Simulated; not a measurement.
## Charge state 0 of V_H (site 1) in BeH2 (Ibam)

How does the lattice of BeH2 (Ibam) respond to V_H (site 1) at charge 0, and which states lie at the filling edge? The model is a cell of 72 host atoms with 1 H taken out.

Main program and level: unnamed code; plane-wave PAW DFT, r2SCAN; relaxation and single points of a defect supercell.

**1. The starting structure**

The cell holds 71 atoms: 24 Be and 47 H. Its edges and angles: a = 11.767 Å, b = 8.668 Å, c = 9.848 Å, α = 78.6°, β = 46.2°, γ = 55.1°. It derives from BeH2 (space group Ibam). Nearest the centre at fractional (0.757, 0.394, 0.331): Be12 at 1.43 Å, Be4 at 1.43 Å, H32 at 2.18 Å, H52 at 2.32 Å, H39 at 2.32 Å, H48 at 2.35 Å, H68 at 2.38 Å, H60 at 2.43 Å.

Screening for the image-charge correction: ε∞ = (3.63, 3.74, 3.59), ε0 = (4.37, 5.16, 5.26), from a response run on this crystal (DFPT, PBEsol) at that run's own cell.

The cell's shortest repeat is 8.2 Å.

Spin is on, and the cell's moment is fixed at 1 μB.

**2. Relaxing the atoms, r2SCAN**

Each atom starts 0.03 Å or so off its site in a random direction. Forces are taken at the zone centre alone. The electron count is odd, so at least one spin is unpaired; this run locks the moment at 1 μB.

The input, q0_M1.relax_smeared/input.yaml:

```yaml
crystal:
  lattice:
    - [0.0, 8.95302173, 7.63619464]
    - [4.10126599, 0.0, 7.63619464]
    - [4.10126599, 8.95302173, 0.0]
  atoms:
    - { symbol: Be, position: [0.125, 0.625, 0.375] }
    - { symbol: Be, position: [0.375, 0.875, 0.625] }
    - { symbol: Be, position: [0.625, 0.125, 0.875] }
    - { symbol: Be, position: [0.875, 0.375, 0.125] }
    - { symbol: Be, position: [0.125, 0.625, 0.875] }
    - { symbol: Be, position: [0.375, 0.875, 0.125] }
    - { symbol: Be, position: [0.625, 0.125, 0.375] }
    - { symbol: Be, position: [0.875, 0.375, 0.625] }
    - { symbol: Be, position: [0.02278524, 0.47721476, 0.64530933] }
    - { symbol: Be, position: [0.27278524, 0.72721476, 0.89530933] }
    - { symbol: Be, position: [0.52278524, 0.97721476, 0.14530933] }
    - { symbol: Be, position: [0.77278524, 0.22721476, 0.39530933] }
    - { symbol: Be, position: [0.14530933, 0.35469067, 0.02278524] }
    - { symbol: Be, position: [0.39530933, 0.60469067, 0.27278524] }
    - { symbol: Be, position: [0.64530933, 0.85469067, 0.52278524] }
    - { symbol: Be, position: [0.89530933, 0.10469067, 0.77278524] }
    - { symbol: Be, position: [0.10469067, 0.89530933, 0.22721476] }
    - { symbol: Be, position: [0.35469067, 0.14530933, 0.47721476] }
    - { symbol: Be, position: [0.60469067, 0.39530933, 0.72721476] }
    - { symbol: Be, position: [0.85469067, 0.64530933, 0.97721476] }
    - { symbol: Be, position: [0.22721476, 0.77278524, 0.60469067] }
    - { symbol: Be, position: [0.47721476, 0.02278524, 0.85469067] }
    - { symbol: Be, position: [0.72721476, 0.27278524, 0.10469067] }
    - { symbol: Be, position: [0.97721476, 0.52278524, 0.35469067] }
    - { symbol: H, position: [0.16914782, 0.98269325, 0.24255075] }
    - { symbol: H, position: [0.41914782, 0.23269325, 0.49255075] }
    - { symbol: H, position: [0.66914782, 0.48269325, 0.74255075] }
    - { symbol: H, position: [0.91914782, 0.73269325, 0.99255075] }
    - { symbol: H, position: [0.01730675, 0.83085218, 0.39439182] }
    - { symbol: H, position: [0.26730675, 0.08085218, 0.64439182] }
    - { symbol: H, position: [0.51730675, 0.33085218, 0.89439182] }
    - { symbol: H, position: [0.76730675, 0.58085218, 0.14439182] }
    - { symbol: H, position: [0.24255075, 0.60560818, 0.66914782] }
    - { symbol: H, position: [0.49255075, 0.85560818, 0.91914782] }
    - { symbol: H, position: [0.74255075, 0.10560818, 0.16914782] }
    - { symbol: H, position: [0.99255075, 0.35560818, 0.41914782] }
    - { symbol: H, position: [0.10560818, 0.74255075, 0.98269325] }
    - { symbol: H, position: [0.35560818, 0.99255075, 0.23269325] }
    - { symbol: H, position: [0.60560818, 0.24255075, 0.48269325] }
    - { symbol: H, position: [0.85560818, 0.49255075, 0.73269325] }
    - { symbol: H, position: [0.2330609, 0.7669391, 0.45601457] }
    - { symbol: H, position: [0.4830609, 0.0169391, 0.70601457] }
    - { symbol: H, position: [0.7330609, 0.2669391, 0.95601457] }
    - { symbol: H, position: [0.9830609, 0.5169391, 0.20601457] }
    - { symbol: H, position: [0.20601457, 0.29398543, 0.4830609] }
    - { symbol: H, position: [0.45601457, 0.54398543, 0.7330609] }
    - { symbol: H, position: [0.70601457, 0.79398543, 0.9830609] }
    - { symbol: H, position: [0.95601457, 0.04398543, 0.2330609] }
    - { symbol: H, position: [0.0169391, 0.4830609, 0.79398543] }
    - { symbol: H, position: [0.2669391, 0.7330609, 0.04398543] }
    - { symbol: H, position: [0.5169391, 0.9830609, 0.29398543] }
    - { symbol: H, position: [0.7669391, 0.2330609, 0.54398543] }
    - { symbol: H, position: [0.04398543, 0.95601457, 0.7669391] }
    - { symbol: H, position: [0.29398543, 0.20601457, 0.0169391] }
    - { symbol: H, position: [0.54398543, 0.45601457, 0.2669391] }
    - { symbol: H, position: [0.79398543, 0.70601457, 0.5169391] }
    - { symbol: H, position: [0.14439182, 0.50744925, 0.26730675] }
    - { symbol: H, position: [0.39439182, 0.75744925, 0.51730675] }
    - { symbol: H, position: [0.64439182, 0.00744925, 0.76730675] }
    - { symbol: H, position: [0.89439182, 0.25744925, 0.01730675] }
    - { symbol: H, position: [0.00744925, 0.64439182, 0.58085218] }
    - { symbol: H, position: [0.25744925, 0.89439182, 0.83085218] }
    - { symbol: H, position: [0.50744925, 0.14439182, 0.08085218] }
    - { symbol: H, position: [0.75744925, 0.39439182, 0.33085218] }
    - { symbol: H, position: [0.23269325, 0.41914782, 0.85560818] }
    - { symbol: H, position: [0.48269325, 0.66914782, 0.10560818] }
    - { symbol: H, position: [0.73269325, 0.91914782, 0.35560818] }
    - { symbol: H, position: [0.98269325, 0.16914782, 0.60560818] }
    - { symbol: H, position: [0.08085218, 0.26730675, 0.00744925] }
    - { symbol: H, position: [0.33085218, 0.51730675, 0.25744925] }
    - { symbol: H, position: [0.58085218, 0.76730675, 0.50744925] }
    - { symbol: H, position: [0.83085218, 0.01730675, 0.75744925] }
  supercell: [1, 1, 1]
  defects: [{ vacancy: 63 }]
basis:
  ecutwfc: 500
  xc_grid: 2
hamiltonian:
  xc: r2scan
kpoints:
  mp_grid: { grid: [1, 1, 1] }
magnetization:
  spin_polarized: true
  initial_magnetization: 1
  spin_locking: { lock_magnetization: hard }
scf:
  occupations: { method: fermi_dirac, width: 0.01 }
  max_iter: 60
output:
  forces: true
  charged_corrections: { epsilon: [3.63, 3.74, 3.59], static_epsilon: [4.37, 5.16, 5.26] }
relax:
  f_tol: 0.01
  max_steps: 80
  random_displacement: { amplitude: 0.03, seed: 7 }
checkpoint:
  write: "../q0_M1.relax_smeared.run"
  compress: false
  write_wavefunctions: true
  write_every: 100000
```

The run is started by

```console
dft run input.yaml --threads 4 --pin off --max-ram 7536MiB --backend cpu --events-out ev --progress --plain --runs-dir out
```

Numbers of over 12 decimals in the logs are rounded to 6 here.

Output:

```text
[... repeated set-up lines and file paths are left out, and long positions are rounded to six places ...]
Warning: This run holds its total moment fixed (magnetization.spin_locking.lock_magnetization: hard) and mixes its density by anderson or broyden (scf.mixing.algorithm, typed or taken by auto). [...]
Engine: dft, x86_64-unknown-linux-gnu
Pseudopotentials: kind: paw
Pseudopotential: Be, paw, valence charge 2, recommended cutoff 500 eV (meta_gga), Be.paw
Pseudopotential: H, paw, valence charge 1, recommended cutoff 500 eV (meta_gga), H.paw
Functional definition: r2SCAN
  parameter k0 = 0.174
  parameter k1 = 0.065
  parameter a1 = 4.9479
  exchange = r2scan_x(k0 = k0, k1 = k1, a1 = a1)
  correlation = r2scan_c
Crystal: 71 atoms, lattice volume = 560.783 Å³
Basis set: ecut = 500 eV, 14213 PW (Γ), exchange–correlation on 180×128×144 points (8 copies of the dense FFT grid, shifted against one another)
Bands: 119, of which v1, the nominal top of the filled ones, is band 48 counted from 1 (47 counted from 0)
Symmetry: 1 space group operations
k-points: 1
Non-local potential: Be, projectors of the file, l = 0: 2, l = 1: 2, l = 2: 1
Non-local potential: H, projectors of the file, l = 0: 2, l = 1: 1
PAW form: soft (Blöchl's): semilocal exchange-correlation on the pseudo side does not see the compensation charge
PAW frozen core: Be, regenerated for the run's functional (the file was generated under x = pbe(κ = 0.804, μ = 0.219515), c = pbe(β = 0.066725))
PAW one-centre angular grid: Be, 302 points (default); XC on 255 of its mesh's 2635 points in the sphere
PAW one-centre angular grid: H, 302 points (default); XC on 160 Gauss nodes
Initial density: superposition of atomic densities (chi_scale 0.1, normalization cell, long waves kept (reshape's long-wave potential 0.02 eV rms))
Starting moments: Σ|m| = 1 μB on 71 of 71 sites
Initial wavefunctions: pseudopotential atomic-orbital guess
Functional: x = r2scan, c = r2scan; τ floored in thin density (d = 2e-4 eV/Å³)
SCF iter   1: F=—  HF=-2999.183357 eV  |F-HF|=—  |Δ(HF+E_count)|=         —  Δρ=4.54e-2 (↑4.41e-2 ↓4.54e-2)  dr2=3.74e1  dr2_τ=2.30e-1  dr2_m=9.07e-2  M=1.000 μB ∫|m|=1.032 μB  β_m=1.20  ethr=3.10e-3  ⟨swp⟩=8.0  Hψ=1566  notcnv=0  defer=10
preconditioner: auto → Resta (q_TF=auto, 2.029 Å⁻¹)  ε∞=2.4  [insulator: Δε(μ)=1.900 eV  Ē_g=13.128 eV  σ=0.010 eV  W_gap=1.00  n_scr=78 (ndim 8)  ℏωp=15.3 eV  f_vac=0.000  D(μ)=0.00/eV (n_scr^D=0)  ε∞_Penn≈2.4]
spin=Collinear: Resta preconditioning applied to the charge; magnetization (m = ρ↑ − ρ↓) channel mixes plain (no charge-response kernel on spin).
SCF iter   2: F=—  HF=-2995.315332 eV  |F-HF|=—  |Δ(HF+E_count)|=    3.87e0  Δρ=3.16e-2 (↑3.16e-2 ↓3.16e-2)  dr2=1.95e1  dr2_τ=9.64e-2  dr2_m=7.98e-4  M=1.000 μB ∫|m|=1.092 μB  β_m=1.20  ethr=3.10e-3  ⟨swp⟩=2.5  Hψ=327  notcnv=0  defer=134  κ⁻¹=1.0e0(r=1)
SCF iter   3: F=—  HF=-2992.929252 eV  |F-HF|=—  |Δ(HF+E_count)|=    2.39e0  Δρ=3.71e-3 (↑3.39e-3 ↓3.71e-3)  dr2=2.48e-1  dr2_τ=2.07e-2  dr2_m=5.19e-3  M=1.000 μB ∫|m|=1.109 μB  β_m=1.20  ethr=3.10e-3  ⟨swp⟩=3.0  Hψ=294  notcnv=0  defer=134  κ⁻¹=1.1e-2(r=2)
SCF iter   4: F=—  HF=-2993.076825 eV  |F-HF|=—  |Δ(HF+E_count)|=   1.48e-1  Δρ=2.83e-3 (↑2.82e-3 ↓2.83e-3)  dr2=1.03e-1  dr2_τ=7.61e-3  dr2_m=3.24e-4  M=1.000 μB ∫|m|=1.088 μB  β_m=1.20  ethr=2.61e-4  ⟨swp⟩=2.5  Hψ=330  notcnv=0  defer=135  κ⁻¹=1.5e-3(r=3)
SCF iter   5: F=—  HF=-2993.166391 eV  |F-HF|=—  |Δ(HF+E_count)|=   8.96e-2  Δρ=1.22e-3 (↑1.22e-3 ↓1.20e-3)  dr2=1.73e-2  dr2_τ=4.25e-4  dr2_m=4.04e-4  M=1.000 μB ∫|m|=1.081 μB  β_m=1.20  ethr=1.09e-4  ⟨swp⟩=3.0  Hψ=207  notcnv=0  defer=135  κ⁻¹=6.9e-4(r=4)
SCF iter   6: F=—  HF=-2993.185758 eV  |F-HF|=—  |Δ(HF+E_count)|=   1.94e-2  Δρ=2.83e-4 (↑2.83e-4 ↓2.69e-4)  dr2=1.45e-3  dr2_τ=1.25e-5  dr2_m=1.64e-5  M=1.000 μB ∫|m|=1.078 μB  β_m=1.20  ethr=1.82e-5  ⟨swp⟩=3.0  Hψ=292  notcnv=0  defer=135  κ⁻¹=4.9e-5(r=5)
SCF iter   7: F=—  HF=-2993.186728 eV  |F-HF|=—  |Δ(HF+E_count)|=   9.70e-4  Δρ=1.53e-4 (↑1.48e-4 ↓1.53e-4)  dr2=4.47e-4  dr2_τ=3.21e-6  dr2_m=2.42e-6  M=1.000 μB ∫|m|=1.079 μB  β_m=1.20  ethr=1.52e-6  ⟨swp⟩=2.5  Hψ=266  notcnv=0  defer=135  κ⁻¹=1.0e-5(r=6)
SCF iter   8: F=—  HF=-2993.187068 eV  |F-HF|=—  |Δ(HF+E_count)|=   3.40e-4  Δρ=4.32e-5 (↑4.09e-5 ↓4.32e-5)  dr2=2.16e-5  dr2_τ=3.67e-7  dr2_m=1.25e-6  M=1.000 μB ∫|m|=1.079 μB  β_m=1.20  ethr=4.71e-7  ⟨swp⟩=2.0  Hψ=201  notcnv=0  defer=135  κ⁻¹=1.4e-6(r=7)
SCF iter   9: F=—  HF=-2993.187083 eV  |F-HF|=—  |Δ(HF+E_count)|=   1.53e-5  Δρ=2.21e-5 (↑2.17e-5 ↓2.21e-5)  dr2=7.58e-6  dr2_τ=1.13e-7  dr2_m=2.73e-8  M=1.000 μB ∫|m|=1.078 μB  β_m=1.20  ethr=2.27e-8  ⟨swp⟩=2.0  Hψ=192  notcnv=0  defer=135  κ⁻¹=1.4e-7(r=8)
SCF iter  10: F=—  HF=-2993.187090 eV  |F-HF|=—  |Δ(HF+E_count)|=   7.20e-6  Δρ=8.38e-6 (↑8.14e-6 ↓8.38e-6)  dr2=7.73e-7  dr2_τ=1.81e-8  dr2_m=3.58e-8  M=1.000 μB ∫|m|=1.078 μB  β_m=1.20  ethr=2.63e-9  ⟨swp⟩=2.0  Hψ=522  notcnv=0  κ⁻¹=3.9e-8(r=8)
SCF iter  11: F=-2993.187092 eV  HF=-2993.187092 eV  |F-HF|=1.71e-7  |Δ(HF+E_count)|=   1.35e-6  Δρ=3.04e-6 (↑3.02e-6 ↓3.04e-6)  dr2=1.46e-7  dr2_τ=1.96e-9  dr2_m=2.01e-9  M=1.000 μB ∫|m|=1.078 μB  ethr=8.14e-10  ⟨swp⟩=3.0  Hψ=436  notcnv=0
SCF 1 converged in 11 iterations: F = -2993.187092 eV  dr2 = 1.46e-7
  greatest PAW one-centre occupation: 0.391 electrons in one spin orbital (limit 2), on the H atom at site 59 (counted from 0), in its partial waves of l = 0
relax step   1: F+E_penalty+E_count = -2993.18709190 eV  Δ(F+E_penalty+E_count) = +0.000e0 eV  max|allowed force component| = 5.885e-1 eV/Å  Δτ_max = 0.0000 Å  (11 SCF iters, dr2 threshold 2.50e-6 eV, accepted)
[... the SCF cycles and remarks between the steps are left out from here to the last step ...]
relax step   2: F+E_penalty+E_count = -2993.44420852 eV  Δ(F+E_penalty+E_count) = -2.571e-1 eV  max|allowed force component| = 2.832e-1 eV/Å  Δτ_max = 0.1065 Å  (7 SCF iters, dr2 threshold 2.16e-5 eV, accepted)
relax step   3: F+E_penalty+E_count = -2993.50025343 eV  Δ(F+E_penalty+E_count) = -5.604e-2 eV  max|allowed force component| = 2.931e-2 eV/Å  Δτ_max = 0.1253 Å  (7 SCF iters, dr2 threshold 5.01e-6 eV, accepted)
relax step   4: F+E_penalty+E_count = -2993.50150869 eV  Δ(F+E_penalty+E_count) = -1.255e-3 eV  max|allowed force component| = 3.082e-2 eV/Å  Δτ_max = 0.0442 Å  (9 SCF iters, accepted)
SCF iter   1: F=—  HF=-2993.502025 eV  |F-HF|=—  |Δ(HF+E_count)|=         —  Δρ=3.08e-4 (↑2.96e-4 ↓3.08e-4)  dr2=1.18e-3  dr2_τ=1.90e-5  dr2_m=4.25e-6  M=1.000 μB ∫|m|=1.084 μB  β_m=1.20  ethr=1.25e-5  ⟨swp⟩=5.5  Hψ=670  notcnv=0  defer=132
SCF iter   2: F=—  HF=-2993.501883 eV  |F-HF|=—  |Δ(HF+E_count)|=   1.41e-4  Δρ=2.22e-4 (↑2.19e-4 ↓2.22e-4)  dr2=6.35e-4  dr2_τ=2.69e-6  dr2_m=1.88e-7  M=1.000 μB ∫|m|=1.084 μB  β_m=1.20  ethr=1.24e-6  ⟨swp⟩=2.0  Hψ=283  notcnv=0  defer=135  κ⁻¹=1.0e0(r=1)
SCF iter   3: F=—  HF=-2993.501829 eV  |F-HF|=—  |Δ(HF+E_count)|=   5.45e-5  Δρ=2.81e-5 (↑2.81e-5 ↓2.69e-5)  dr2=1.21e-5  dr2_τ=4.96e-8  dr2_m=5.37e-7  M=1.000 μB ∫|m|=1.084 μB  β_m=1.20  ethr=6.69e-7  ⟨swp⟩=2.5  Hψ=152  notcnv=0  defer=135  κ⁻¹=2.6e-2(r=2)
SCF iter   4: F=—  HF=-2993.501845 eV  |F-HF|=—  |Δ(HF+E_count)|=   1.63e-5  Δρ=9.73e-6 (↑8.87e-6 ↓9.73e-6)  dr2=2.32e-6  dr2_τ=1.04e-8  dr2_m=2.86e-8  M=1.000 μB ∫|m|=1.084 μB  β_m=1.20  ethr=1.27e-8  ⟨swp⟩=2.0  Hψ=191  notcnv=0  defer=135  κ⁻¹=2.1e-3(r=3)
SCF iter   5: F=—  HF=-2993.501845 eV  |F-HF|=—  |Δ(HF+E_count)|=   3.17e-7  Δρ=4.98e-6 (↑4.98e-6 ↓4.45e-6)  dr2=4.02e-7  dr2_τ=4.06e-9  dr2_m=8.75e-9  M=1.000 μB ∫|m|=1.084 μB  β_m=1.20  ethr=2.45e-9  ⟨swp⟩=2.0  Hψ=191  notcnv=0  defer=135  κ⁻¹=5.3e-4(r=4)
SCF iter   6: F=—  HF=-2993.501846 eV  |F-HF|=—  |Δ(HF+E_count)|=   2.23e-7  Δρ=2.02e-6 (↑2.02e-6 ↓1.95e-6)  dr2=4.74e-8  dr2_τ=7.25e-10  dr2_m=1.68e-9  M=1.000 μB ∫|m|=1.084 μB  β_m=1.20  ethr=1.05e-10  ⟨swp⟩=3.5  Hψ=437  notcnv=0  κ⁻¹=7.6e-5(r=5)
SCF iter   7: F=-2993.501846 eV  HF=-2993.501846 eV  |F-HF|=2.09e-8  |Δ(HF+E_count)|=   5.47e-8  Δρ=1.11e-6 (↑1.09e-6 ↓1.11e-6)  dr2=1.77e-8  dr2_τ=1.99e-10  dr2_m=6.95e-11  M=1.000 μB ∫|m|=1.084 μB  ethr=4.99e-11  ⟨swp⟩=3.0  Hψ=429  notcnv=0
SCF 5 converged in 7 iterations: F = -2993.501846 eV  dr2 = 1.77e-8
relax step   5: F+E_penalty+E_count = -2993.50184580 eV  Δ(F+E_penalty+E_count) = -3.371e-4 eV  max|allowed force component| = 3.788e-3 eV/Å  Δτ_max = 0.0125 Å  (7 SCF iters, accepted)
NSCF: frozen V_eff on 1 k-points
the band table was solved once a step of the walk had ended and its energy, with any forces and stress, was formed, with the checks that follow a solve (1350 applications of the Hamiltonian). They found nothing against the state; [...]
iter 1 solved again at ethr=1.86e-11 eV; its pass at ethr=3.10e-3 eV (dr2=1.77e-8 eV) is discarded
SCF iter   1: F=—  HF=-2993.501846 eV  |F-HF|=—  |Δ(HF+E_count)|=         —  Δρ=1.11e-6 (↑1.09e-6 ↓1.11e-6)  dr2=1.77e-8  dr2_τ=1.99e-10  dr2_m=6.92e-11  M=1.000 μB ∫|m|=1.084 μB  β_m=1.20  ethr=1.86e-11  ⟨swp⟩=1.0  Hψ=662  notcnv=0
SCF iter   2: F=-2993.501846 eV  HF=-2993.501846 eV  |F-HF|=1.27e-8  |Δ(HF+E_count)|=   1.06e-8  Δρ=8.12e-7 (↑8.10e-7 ↓8.12e-7)  dr2=9.72e-9  dr2_τ=1.00e-10  dr2_m=2.57e-12  M=1.000 μB ∫|m|=1.084 μB  ethr=1.86e-11  ⟨swp⟩=2.0  Hψ=341  notcnv=0
SCF 6 converged in 2 iterations: F = -2993.501846 eV  dr2 = 9.72e-9
NSCF: frozen V_eff on 1 k-points
the band table was solved once a step of the walk had ended and its energy, with any forces and stress, was formed, with the checks that follow a solve (901 applications of the Hamiltonian). They found nothing against the state; [...]
SCF converged after 2 iterations
Stability not checked: this state was not tested for a lower state beside it, because the mixer in use, unlike msr1, does not test its closes by its own steps (another_mixer; see scf.mixing.algorithm and scf.lower_state_search)
Magnetization: 1.0000 μB (48.0000 up, 47.0000 down)
Absolute magnetization: 1.0846 μB (∫|ρ↑−ρ↓|, with the PAW one-centre terms)
Spin contamination: 0.0030 ħ² per cell (⟨S²⟩ above its minimum at these occupations)
Per-site moments (μB) at R_I (Å): [(0.000938325, 0.587939), (0.000226836, 0.588432), (0.000119289, 0.587371), [... 68 left out ...]
Free energy (F): -2993.501846 eV
Harris-Foulkes:  -2993.501846 eV  (|F-HF|=1.27e-8)
Internal energy: -2993.501846 eV  (E = F + TS)
E sigma→0 (E₀):  -2993.501846 eV
Fermi energy:    1.725621 (↑ 2.389524, ↓ 0.462806) eV
--- Per-component energies (eV) ---
  E_band       = -399.727842
  E_kinetic    = 1145.166829
  E_local      = -1145.435003  (includes V_loc(G=0)·N_el)
  E_nonlocal   = 182.737348
  E_hartree    = 280.631092
  E_xc         = -878.614907
  E_vxc        = -1123.562212  (∫ρ·V_xc dr)
  E_paw        = -1489.753037  (= ΣΔE_a)
  E_vpaw       = -68.468675  (= ΣTr[D̂ρ^β])
  E_aug_tail   = -0.023020  (compensation charges beyond the density's cutoff)
  E_vtau       = 48.594583  (kinetic-family band-sum trace: ∫τ·v_τ [+ j·A + Jᵃ·Aᵃ] dr)
  E_ewald      = -1087.922498
  E_core_change = -0.288649  (= ΣΔE_core)
  E_smearing   = -0.000000  (= −TS)
  E_closure    = -0.000000  (closes the sum)
  Σ components = -2993.501846   (vs F -2993.501846, Δ=0.00e0)
--- Forces (eV/Å), atoms counted from 1 ---
  atom   1  Be     0.00045734     0.00004985    -0.00004278
  atom   2  Be     0.00067447     0.00049176     0.00015515
  [... 1 atom left out ...]
  atom   4  Be    -0.00100804    -0.00049252    -0.00039643
  [... 7 atoms left out ...]
  atom  12  Be     0.00316232     0.00322435     0.00376932
  [... 19 atoms left out ...]
  atom  32  H      0.00069253    -0.00106523     0.00001506
  [... 6 atoms left out ...]
  atom  39  H     -0.00030799    -0.00038601    -0.00121582
  [... 6 atoms left out ...]
  atom  46  H      0.00162244     0.00028414    -0.00044729
  [... 1 atom left out ...]
  atom  48  H     -0.00084019     0.00111743    -0.00085214
  [... 3 atoms left out ...]
  atom  52  H      0.00021091     0.00083710    -0.00187086
  [... 7 atoms left out ...]
  atom  60  H     -0.00131483    -0.00035410     0.00143113
  [... 7 atoms left out ...]
  atom  68  H     -0.00072114    -0.00067688     0.00056288
  [... 1 atom left out ...]
  atom  70  H     -0.00008385     0.00010745     0.00031225
  [... 1 atom left out ...]
  max |Σ_I F_I| component: 7.89e-4 eV/Å
--- Band table (eV) ---
  k-point 0 ↑: bands = ["-8.7346", "-7.3562", "-7.2750", "-7.2288", [... 111 left out ...] "12.4081", "12.4243", "12.4822", "12.5425"]
  k-point 0 ↓: bands = ["-8.7040", "-7.3331", "-7.2601", "-7.2024", [... 111 left out ...] "12.4403", "12.4559", "12.5083", "12.6377"]
--- Relaxed structure (5 steps of the walk, 5 accepted, 0 SCFs on fresh bases) ---
  F+E_penalty+E_count = -2993.50184580 eV   max|allowed force component| = 3.788e-3 eV/Å
  atoms:
    - { symbol: Be, position: [0.125377, 0.624623, 0.376048] }
    - { symbol: Be, position: [0.374509, 0.874484, 0.626138] }
    [... 1 atom left out ...]
    - { symbol: Be, position: [0.877422, 0.368828, 0.119169] }
    [... 7 atoms left out ...]
    - { symbol: Be, position: [0.778654, 0.224216, 0.383396] }
    [... 19 atoms left out ...]
    - { symbol: H, position: [0.767397, 0.577530, 0.150890] }
    [... 6 atoms left out ...]
    - { symbol: H, position: [0.606493, 0.243622, 0.483203] }
    [... 6 atoms left out ...]
    - { symbol: H, position: [0.455436, 0.547867, 0.731371] }
    [... 1 atom left out ...]
    - { symbol: H, position: [0.959607, 0.039533, 0.228914] }
    [... 3 atoms left out ...]
    - { symbol: H, position: [0.775361, 0.255944, 0.522534] }
    [... 7 atoms left out ...]
    - { symbol: H, position: [0.898016, 0.260360, 0.003079] }
    [... 7 atoms left out ...]
    - { symbol: H, position: [0.077896, 0.262234, 0.017714] }
    [... 1 atom left out ...]
    - { symbol: H, position: [0.580084, 0.766301, 0.510158] }
    [... 1 atom left out ...]
```

Elapsed: 29 s, on 4 threads of Intel Xeon 6975P-C (Granite Rapids), shared host; peak memory 1.3 GiB.

Relaxation path:

```csv
step,energy less that of the first step (eV),largest force component (eV/Å)
1,0.0000,0.5885
2,-0.2571,0.2832
3,-0.3132,0.0293
4,-0.3144,0.0308
5,-0.3148,0.0038
```

The atoms that moved most (Å, from the sites as typed, ahead of the random displacement, the mean shift of all atoms taken out):

```csv
atom,dx,dy,dz,length
H52,0.004,-0.114,0.239,0.265
H31,-0.092,-0.072,0.014,0.118
H60,-0.048,-0.093,0.050,0.116
H68,0.020,0.068,-0.061,0.093
Be12,-0.063,-0.052,0.022,0.084
Be19,-0.031,-0.042,0.053,0.074
H32,0.012,0.061,-0.024,0.067
Be4,-0.051,-0.028,-0.028,0.065
```

The largest force component ends at 0.0038 eV/Å, within the tolerance of 0.01 eV/Å. The energy fell by 0.31 eV, counted from the randomly displaced start.

Neighbours of the ideal centre at the end:

```csv
atom,distance (Å)
Be12,1.401
Be4,1.463
H52,2.101
H32,2.119
H39,2.304
H68,2.325
H48,2.382
H60,2.530
```

[end of part 1 of 2]

[Logs are printed without paths, hosts, clocks, repeated set-up lines and the standing remarks that a program may print on its own settings, such as how far it seeks lower states.]

[Hosts, paths, dates, database ids (printed as entryN), source tags and the programs' standing remarks are cut or masked in the printed files.]

[A defect's name tells the site on which it was built; relaxed atoms can leave that site.]

[For some hosts the program warned that the k-mesh of the response run may be too coarse for force constants and the static dielectric constant; such warnings are not shown here.]
